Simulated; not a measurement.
# Optical response of a layer of ZnBr2 (model structure), part 2 of 2

Aim: how much light one layer of ZnBr2 (model structure) absorbs, and at which energies. The cell was made here by substitution or stacking, whether or not such a phase is known.

DFT, PBE, plane-wave PAW, default files, scalar-relativistic, independent-particle optical response without local fields.

So far: Starting point; Relaxation.

### 3. Ground state and bands

First the ground state: is it a metal or has it a gap?

This step: DFT, PBE, plane-wave PAW, default files, scalar-relativistic, ground state.

The cell differs from the one that the last finished run ended in (c 29.575 → 17.970 Å).

The input, input.yaml:

```yaml
crystal:
  lattice:
    - [3.7980261565, 5.9e-09, 0.0]
    - [1.8990130731, 3.2891871387, 0.0]
    - [0.0, 0.0, 17.97]
  atoms:
    - { symbol: Br, position: [0.6666666667, 0.6666666667, 0.4174471377] }
    - { symbol: Br, position: [0.3333333333, 0.3333333333, 0.5825528623] }
    - { symbol: Zn, position: [0.0, 0.0, 0.5] }
kpoints:
  mp_grid: { grid: [7, 7, 1] }
  band_path:
    path:
      - [0.0, 0.0, 0.0]
      - [0.0, -0.5, 0.0]
      - [0.33333333, -0.33333333, 0.0]
      - [0.0, 0.0, 0.0]
    npoints: 20
scf:
  occupations: { method: fermi_dirac, width: 0.05 }
  n_extra_bands: 7
hamiltonian:
  xc: pbe
  pseudopotentials: { kind: paw }
output:
  forces: true
  stress: true
  populations: true
  write_bands: true
  write_density: true
  write_potential: true
  elf: true
  volumetric_format: npy
```

Launch:

```
$ dft run input.yaml --threads 4 --pin off --max-ram 8192MiB --backend cpu --events-out ev --progress --plain --runs-dir out
```

Numbers of over 12 decimals in the logs are rounded to 6 here.

What it wrote:

```text
[...]
Crystal: 3 atoms, lattice volume = 224.489 Å³
Basis set: ecut = 420 eV, 4405 PW (Γ), exchange–correlation on 54×54×250 points (8 copies of the dense FFT grid, shifted against one another)
Bands: 20, of which v1, the nominal top of the filled ones, is band 13 counted from 1 (12 counted from 0)
Symmetry: 12 space group operations
[...]
k-points: 8 of 49
[...]
SCF iter   1: F=—  HF=-8887.846423 eV  |F-HF|=—  |Δ(HF+E_count)|=         —  Δρ=6.45e-4  dr2=1.73e-3  ethr=1.77e-3  ⟨swp⟩=9.0  Hψ=1097  notcnv=0  defer=3
[...]
SCF iter   8: F=-8887.848615 eV  HF=-8887.848615 eV  |F-HF|=1.70e-8  |Δ(HF+E_count)|=   4.77e-8  Δρ=1.60e-6  dr2=2.10e-8  ethr=3.85e-10  ⟨swp⟩=18.5  Hψ=1438  notcnv=0
SCF 1 converged in 8 iterations: F = -8887.848615 eV  dr2 = 2.10e-8
[...]
NSCF: frozen V_eff on 61 k-points
SCF converged after 8 iterations
Free energy (F): -8887.848615 eV
[...]
Internal energy: -8887.848615 eV  (E = F + TS)
E sigma→0 (E₀):  -8887.848615 eV
Fermi energy:    -1.715467 eV
[...]
--- Forces (eV/Å), atoms counted from 1 ---
  atom   1  Br    -0.00000000     0.00000000     0.00106065
  atom   2  Br     0.00000000    -0.00000000    -0.00106065
  atom   3  Zn     0.00000000    -0.00000000     0.00000000
  max |Σ_I F_I| component: 7.40e-17 eV/Å
--- Stress (GPa, compression-positive) ---
        0.000157       0.000000       0.000000
        0.000000       0.000157      -0.000000
        0.000000      -0.000000      -0.002250
  P = ⅓ Tr σ = -0.0006 GPa (-0.006 kbar)
--- Band table (eV; the first three rows and the last of 8) ---
  k-point 0: bands = [... 9 lower, -3.7838, -3.7838, -3.5315, -3.5315, 0.0132, 2.0115, 3.2550, 3.3192, ... 3 higher]
  k-point 1: bands = [... 9 lower, -4.1539, -4.0946, -4.0594, -3.4997, 0.5983, 2.6945, 3.2736, 3.5438, ... 3 higher]
  k-point 2: bands = [... 9 lower, -4.8631, -4.5931, -3.9866, -3.5790, 0.6286, 2.8115, 4.0400, 4.2469, ... 3 higher]
  k-point 7: bands = [... 9 lower, -5.9440, -5.3647, -4.1797, -3.8820, 0.7568, 4.0333, 4.3843, 5.5975, ... 3 higher]
--- Löwdin populations: 3 sites ---
  site symbol       q [e]
     0     Br      7.5121
     1     Br      7.5121
     2     Zn     10.7609
  spilling = 0.008265 (of n_electrons = 26.000000)
```

The job ended after 2.8 s (4 threads of Intel Xeon Platinum 8488C (Sapphire Rapids), shared host; peak memory 0.55 GiB).

Reading the cycles: dr2 is the Hartree energy of the density residual (eV), the measure of convergence; HF is the Harris–Foulkes estimate of the energy, which meets the free energy F at convergence.

This step gave:

| Quantity | Value |
| --- | --- |
| free energy | -8887.8486 eV |
| Fermi energy | -1.715 eV |
| gap by band count | 3.513 eV |
| electrons | 26 |
| symmetry operations | 12 |
| gap on the k-mesh | 3.513 eV |
| gap on the path | 3.482 eV |
| least direct gap on the path | 3.545 eV |

There is a gap, 3.48 eV on the path, so no carriers' term is needed.

The electronic bands at the labelled points (eV, zero at the Fermi level; v1 is the highest filled band, c1 the lowest empty one):

```tsv
point	v4	v3	v2	v1	c1	c2	c3	c4
Γ	-2.07	-2.07	-1.82	-1.82	1.73	3.73	4.97	5.04
halfway	-3.00	-2.76	-2.31	-1.84	2.46	4.47	5.59	5.76
M	-3.32	-3.26	-2.19	-1.97	1.70	4.60	6.14	6.26
halfway	-3.84	-3.44	-2.33	-2.16	2.19	5.45	6.19	6.62
K	-4.33	-3.93	-2.31	-2.31	2.49	5.97	5.97	7.62
halfway	-3.60	-2.64	-2.35	-2.09	2.63	5.18	5.29	6.11
Γ	-2.07	-2.07	-1.82	-1.82	1.73	3.73	4.97	5.04
```

ELF in the ca plane at fractional y = 0.000, with atoms of Zn within 0.2 Å of it. It is the smooth field of the valence electrons, not physical close to the nuclei.

Ten even steps from '0' (0.00) to '9' (0.79), each cell a mean:
```
00000000000000000011100011000000000000000000
00000000000000001232111123221000000000000000
00000000000000135776311257764200000000000000
00000000000000258999621489987410000000000000
00000000000001368999621489997410000000000000
00000000000000247898521378985310000000000000
00000000000000013454211135542100000000000000
00000000000000000111110111100000000000000000
00000000000000000001100011000000000000000000
```
Atoms in or near the plane, at fractional coordinates: Zn at (0.50, 0.00).

Valence density in the ca plane at fractional y = 0.000, with atoms of Zn within 0.2 Å of it. It is the smooth field of the valence electrons, not physical close to the nuclei.

Values in units of 1e0 e/Å³, 5 rows by 16 columns, each cell a mean:
```
0.0 0.0 0.0 0.0 0.0 0.0 0.1 2.1 4.0 0.1 0.0 0.0 0.0 0.0 0.0 0.0
0.0 0.0 0.0 0.0 0.0 0.0 0.2 0.2 0.2 0.2 0.0 0.0 0.0 0.0 0.0 0.0
0.0 0.0 0.0 0.0 0.0 0.0 0.3 0.2 0.2 0.3 0.1 0.0 0.0 0.0 0.0 0.0
0.0 0.0 0.0 0.0 0.0 0.0 0.1 0.3 0.3 0.2 0.0 0.0 0.0 0.0 0.0 0.0
0.0 0.0 0.0 0.0 0.0 0.0 0.1 3.9 7.9 0.1 0.0 0.0 0.0 0.0 0.0 0.0
```
Atoms in or near the plane, at fractional coordinates: Zn at (0.50, 0.00).

### 4. Spectrum

With the density converged, the vertical transitions are summed over the zone.

This step: DFT, PBE, plane-wave PAW, default files, scalar-relativistic, independent-particle optical response without local fields.

input.yaml, the sections that differ from step 3:

```yaml
kpoints:
  mp_grid: { grid: [7, 7, 1] }
scf:
  occupations: { method: fixed }
output:
  optics:
    e_range: [0, 15]
    de: 0.05
    sigma: 0.2
    nscf_kmesh: { grid: [18, 18, 1] }
    bands: { spectra_wanted_up_to: 15 }
# crystal, hamiltonian: as in step 3
```

What it wrote:

```text
[...]
Crystal: 3 atoms, lattice volume = 224.489 Å³
Basis set: ecut = 420 eV, 4405 PW (Γ)
Bands: 17, of which v1, the nominal top of the filled ones, is band 13 counted from 1 (12 counted from 0)
Symmetry: 12 space group operations
[...]
k-points: 8 of 49
[...]
SCF iter   1: F=—  HF=-8887.847817 eV  |F-HF|=—  |Δ(HF+E_count)|=         —  Δρ=6.88e-4  dr2=8.49e-4  ethr=1.77e-3  ⟨swp⟩=6.5  Hψ=833  notcnv=0  defer=14
[...]
SCF iter   9: F=-8887.848773 eV  HF=-8887.848773 eV  |F-HF|=1.82e-12  |Δ(HF+E_count)|=  1.33e-10  Δρ=1.21e-8  dr2=3.41e-13  ethr=1.00e-12  ⟨swp⟩=12.9  Hψ=781  notcnv=0
SCF 1 converged in 9 iterations: F = -8887.848773 eV  dr2 = 3.41e-13
[...]
output.optics: what the bands over the 55 summed would add to eps1, eps2 and the energy-loss function is held between a lower and an upper bound (8 Lanczos steps). eps1, eps2 and their loss function (loss_summed_bands) are given on every row as the summed bands alone make them. Along an axis, on a row where the two bounds hold the loss function to about 1 % of the greater of itself and 0.5 % of |1/eps|, its cell (loss_completed) is given, with the completed eps1 and eps2 that it is formed of (a cell that is left empty reads nan in the table and null in the record). The two bounds hold it so along every axis on all 301 rows up to 15.000 eV. [rest of the remark cut]
SCF converged after 9 iterations
Free energy (F): -8887.848773 eV
[...]
Internal energy: -8887.848773 eV  (E = F + TS)
E sigma→0 (E₀):  -8887.848773 eV
Fermi energy:    -3.499654 eV
[...]
--- Band table (eV; the first three rows and the last of 8) ---
  k-point 0: bands = [... 9 lower, -3.7837, -3.7837, -3.5314, -3.5314, 0.0134, 2.0117, 3.2425, 3.3198]
  k-point 1: bands = [... 9 lower, -4.1538, -4.0945, -4.0593, -3.4997, 0.5984, 2.6947, 3.2702, 3.5445]
  k-point 2: bands = [... 9 lower, -4.8630, -4.5930, -3.9865, -3.5789, 0.6287, 2.8118, 4.0404, 4.2417]
  k-point 7: bands = [... 9 lower, -5.9439, -5.3646, -4.1796, -3.8819, 0.7569, 4.0335, 4.3845, 5.5976]
```

Run time: 23 s. Hardware: 4 threads; peak memory 1.1 GiB.

This step gave:

```
static polarisability along x                         : 1.964 Å
onset (0.5 % absorbance, or the direct gap if higher) : 3.612 eV
strongest absorbance peak                             : 6.614 eV
peak absorbance                                       : 18.47 %
least direct gap on the mesh                          : 3.545 eV
bands summed                                          : 55
spectra valid up to                                   : 21.13 eV
program's estimate of the k-sum error in Im epsilon   : 0.74 %
electrons in the f-sum                                : 15.71
```

The absorbance of the free sheet, E ∥ x or y by photon energy; read off at these points:

```tsv
photon energy (eV)	absorbance of the free sheet, E ∥ x or y (%)
3.000	0
3.250	0.00362
3.500	0.156
3.750	1.36
4.000	2.88
4.250	3.24
4.500	3.67
4.750	4.87
5.000	10.4
5.200	14.0
5.250	13.6
5.500	8.74
5.750	7.97
6.000	8.03
6.250	11.8
6.500	17.4
6.600	18.4
6.750	17.1
7.000	11.6
7.250	7.28
7.500	7.81
7.750	9.76
8.000	12.9
8.150	14.2
8.250	13.7
8.500	10.3
8.750	10.5
9.000	13.3
9.150	14.1
9.250	13.4
9.500	11.4
9.750	10.9
10.000	12.6
10.050	12.9
10.250	11.6
10.500	10.5
10.750	8.82
11.000	7.59
11.250	7.36
11.500	7.11
11.750	7.55
12.000	7.26
12.250	7.48
12.500	7.05
12.750	6.26
13.000	5.98
13.250	5.56
13.500	5.17
13.750	5.94
14.000	6.34
14.250	5.11
14.500	4.10
14.750	3.62
15.000	3.76
```

The Im polarisability per area, E ∥ x or y has structure finer than the step of the table below, so its rows give means over 0.5 eV, whole bins alone (the curve runs from 0 to 15 eV). Peaks (eV: height): 5.20: 4.96, 6.60: 5.46, 8.15: 3.20, 9.10: 2.84.

The Im polarisability per area, E ∥ x or y by photon energy; means over each step:

```tsv
photon energy (eV)	Im polarisability per area, E ∥ x or y (Å)
3.0	1.8e-4
3.5	0.147
4.0	1.07
4.5	1.37
5.0	3.55
5.5	3.08
6.0	2.51
6.5	4.78
7.0	3.07
7.5	1.83
8.0	2.82
8.5	2.30
9.0	2.58
9.5	2.19
10.0	2.16
10.5	1.74
11.0	1.21
11.5	1.07
12.0	1.05
12.5	0.944
13.0	0.765
13.5	0.664
14.0	0.723
14.5	0.474
```

The Re polarisability per area, E ∥ x or y by photon energy:

```tsv
photon energy (eV)	Re polarisability per area, E ∥ x or y (Å)
0.0	1.96
0.5	1.98
1.0	2.01
1.5	2.08
2.0	2.18
2.5	2.34
3.0	2.61
3.5	3.22
4.0	3.49
4.5	3.59
5.0	4.63
5.5	1.13
6.0	2.28
6.5	1.95
7.0	-1.37
7.5	0.407
8.0	0.681
8.5	-0.463
9.0	0.0280
9.5	-0.823
10.0	-0.659
10.5	-1.23
11.0	-1.12
11.5	-0.881
12.0	-0.832
12.5	-0.922
13.0	-0.861
13.5	-0.744
14.0	-0.809
14.5	-0.813
15.0	-0.639
```

### 5. Static response with local fields

Perturbation theory gives the static response with local fields and the functional's kernel, and it needs no empty bands.

This step: DFT, PBE, plane-wave PAW, default files, scalar-relativistic, static field response by perturbation theory with local fields.

input.yaml, the sections that differ from step 4:

```yaml
crystal:
  lattice:
    - [3.7980261565, 5.9e-09, 0.0]
    - [1.8990130731, 3.2891871387, 0.0]
    - [0.0, 0.0, 17.97]
  atoms:
    - { symbol: Br, position: [0.6666666667, 0.6666666667, 0.4174471377] }
    - { symbol: Br, position: [0.3333333333, 0.3333333333, 0.5825528623] }
    - { symbol: Zn, position: [0.0, 0.0, 0.5] }
  periodic: [true, true, false]
dielectric: {}
# kpoints, scf, hamiltonian: as in step 4
# output: removed
```

What it wrote:

```text
[...]
Warning: crystal.symmetry: narrowed to the stabiliser of the run's FFT grids — unitary ops 12 → 6. A dielectric: run reduces its k-points by its symmetry operations and, unless it solves one direction alone, fills in the field directions that it does not solve by them, which is exact only for operations that map its FFT grids onto themselves: under any other, a row that it fills in would bear another direction's share of the grids' error, or an atom's Born charges a like atom's. Excluded: 6 operations. The run can therefore solve more perturbations, solve them on more k-points, or both, and cost more. [rest of the remark cut]
[...]
Crystal: 3 atoms, lattice volume = 371.448 Å³
Basis set: ecut = 420 eV, 7287 PW (Γ), exchange–correlation on 54×54×400 points (8 copies of the dense FFT grid, shifted against one another)
Bands: 17, of which v1, the nominal top of the filled ones, is band 13 counted from 1 (12 counted from 0)
Symmetry: 12 space group operations
k-points: 16 of 49 (irreducible under 2 space group operations, time reversal used)
[...]
SCF iter   1: F=—  HF=-8887.846916 eV  |F-HF|=—  |Δ(HF+E_count)|=         —  Δρ=4.88e-4  dr2=7.78e-4  ethr=1.77e-3  ⟨swp⟩=8.6  Hψ=1880  notcnv=0  defer=32
[...]
SCF iter   9: F=-8887.848620 eV  HF=-8887.848620 eV  |F-HF|=1.33e-10  |Δ(HF+E_count)|=   1.78e-9  Δρ=5.94e-8  dr2=9.60e-12  ethr=1.00e-12  ⟨swp⟩=18.6  Hψ=2003  notcnv=0
SCF 1 converged in 9 iterations: F = -8887.848620 eV  dr2 = 9.60e-12
[...]
DFPT response loops at Γ: preconditioner auto → none (the input reference at scf.mixing.eps_inf says where Resta's filter doesn't serve); β = 0.50; Broyden in place of MSR1
── the response to a field inside a basis, on 8×8×1 k-points: an SCF that follows is theirs, and a resumed run solves both again ──
Bands: 14, of which v1, the nominal top of the filled ones, is band 13 counted from 1 (12 counted from 0)
k-points: 20 of 64 (irreducible under 2 space group operations, time reversal used)
[...]
Eigensolver: Dense (20 Hₖ)
SCF iter   1: F=—  HF=-8887.846003 eV  |F-HF|=—  |Δ(HF+E_count)|=         —  Δρ=6.02e-5  dr2=4.84e-6  ethr=1.00e-1
[...]
SCF iter   4: F=-8887.846006 eV  HF=-8887.846006 eV  |F-HF|=3.52e-8  |Δ(HF+E_count)|=   1.34e-6  Δρ=2.98e-6  dr2=5.16e-8  ethr=7.83e-9
SCF 1 converged in 4 iterations: F = -8887.846006 eV  dr2 = 5.16e-8
[...]
SCF converged after 9 iterations
Free energy (F): -8887.848620 eV
[...]
Internal energy: -8887.848620 eV  (E = F + TS)
E sigma→0 (E₀):  -8887.848620 eV
Fermi energy:    -7.079921 eV
[...]
--- Band table (eV; the first three rows and the last of 16) ---
  k-point 0: bands = [... 9 lower, -7.3640, -7.3640, -7.1116, -7.1116, -3.5669, -1.5689 (-1.5689°), -0.3328, -0.2551]
  k-point 1: bands = [... 9 lower, -7.7341, -7.6748, -7.6396, -7.0799, -2.9819, -0.8860 (-0.8860°), -0.2838, -0.0923]
  k-point 2: bands = [... 9 lower, -8.4433, -8.1732, -7.5668, -7.1592, -2.9516, -0.7683 (-0.7683°), 0.4413, 0.6989]
  k-point 15: bands = [... 9 lower, -9.5242, -8.9449, -7.7598, -7.4622, -2.8234, 0.4531, 0.8042, 2.0173]
  ° read free of the cell's end (the report's vacuum.weakly_bound_levels)
--- Dielectric response (ions clamped): 3 representative field directions + reference, inside a basis on a mesh of 64 k-points (Σ response iterations 15) ---
  ε∞ (high-frequency dielectric tensor):
        1.758094     0.000000     0.000000
       -0.000000     1.758094    -0.000000
        0.000000    -0.000000     1.153894
  α∞ (the layer's polarisability for a field applied outside it; Å, Gaussian; ε∞ is over the cell's 29.734 Å):
        1.793763     0.000000     0.000000
       -0.000000     1.793763    -0.000000
        0.000000    -0.000000     0.364137
  Born effective charges Z* (e; rows j = field, columns β = displacement):
    site 0:
        -1.42121   -0.00000   -0.00000
        -0.00000   -1.42121   -0.00000
        -0.00000   -0.00000   -0.20939
    site 1:
        -1.42121   -0.00000   -0.00000
        -0.00000   -1.42121   -0.00000
        -0.00000   -0.00000   -0.20939
    site 2:
         2.84243    0.00000    0.00000
         0.00000    2.84243    0.00000
         0.00000    0.00000    0.41877
  Z* charge neutrality: 2.098e-3 e pre-enforcement
  solved inside a basis spanned on kpoints, on 8×8×1 k-points, its susceptibility summed on 12×12×1: ε∞ is read to err by 4.0e-3, Z* by 1.4e-2 e (field_mesh: kpoints solves on kpoints); Z* is corrected for what the basis lacks
```

Wall time 33 s (4 threads); peak memory 1.1 GiB; 1.9 min of CPU time.

This step gave:

```
static polarisability along x : 1.794 Å
```

Polarisability per area with local fields (Å):

```
1.79 0.00 0.00
0.00 1.79 0.00
0.00 0.00 0.36
```

Diagonal elements. Born, by row:

```tsv
atom	Z*xx (e)	Z*yy (e)	Z*zz (e)
Br1	-1.421	-1.421	-0.209
Br2	-1.421	-1.421	-0.209
Zn3	2.842	2.842	0.419
```

The principal values of the polarisability per area with local fields are 0.36, 1.79 and 1.79 Å.

### 6. Summary of results

| Property | Result |
| --- | --- |
| gap on the path | 3.48 eV |
| least direct gap on the path | 3.54 eV |
| static polarisability along x | 1.96 Å |
| onset (0.5 % absorbance, or the direct gap if higher) | 3.61 eV |
| strongest absorbance peak | 6.61 eV |
| peak absorbance | 18.5 % |
| static polarisability along x (static response with local fields) | 1.79 Å |

In words: At this level (PBE, independent particles) the ZnBr2 sheet has a static in-plane polarisability of 1.96 Å (1.79 Å with local fields) and absorbs 0.0 % of green light at normal incidence. The gap is indirect (3.48 eV), so absorption without phonons can begin only at the direct gap of 3.54 eV. In the base run the highest peak of the absorbance is 18.5 % of normally incident light, at 6.61 eV (E ∥ x, up to 15 eV). With local fields and the functional's kernel the static response is 1.79 against 1.96 for independent particles (-9 %). In the base spectrum excitons and phonon-assisted transitions are missing, and so are local fields; PBE gaps are as a rule too small, which pulls the onset down and the polarisability up. In the base run ε includes the program's bounded estimate of what the bands above those summed add. In the base run the cell is 18.0 Å high, and the in-plane polarisability is (ε − 1) times that height over 4π; a run in another cell uses its own height.

[Logs are printed without paths, hosts, clocks, repeated set-up lines and the standing remarks that a program may print on its own settings, such as how far it seeks lower states.]

[Hosts, paths, dates, database ids (printed as entryN), source tags and the programs' standing remarks are cut or masked in the printed files.]
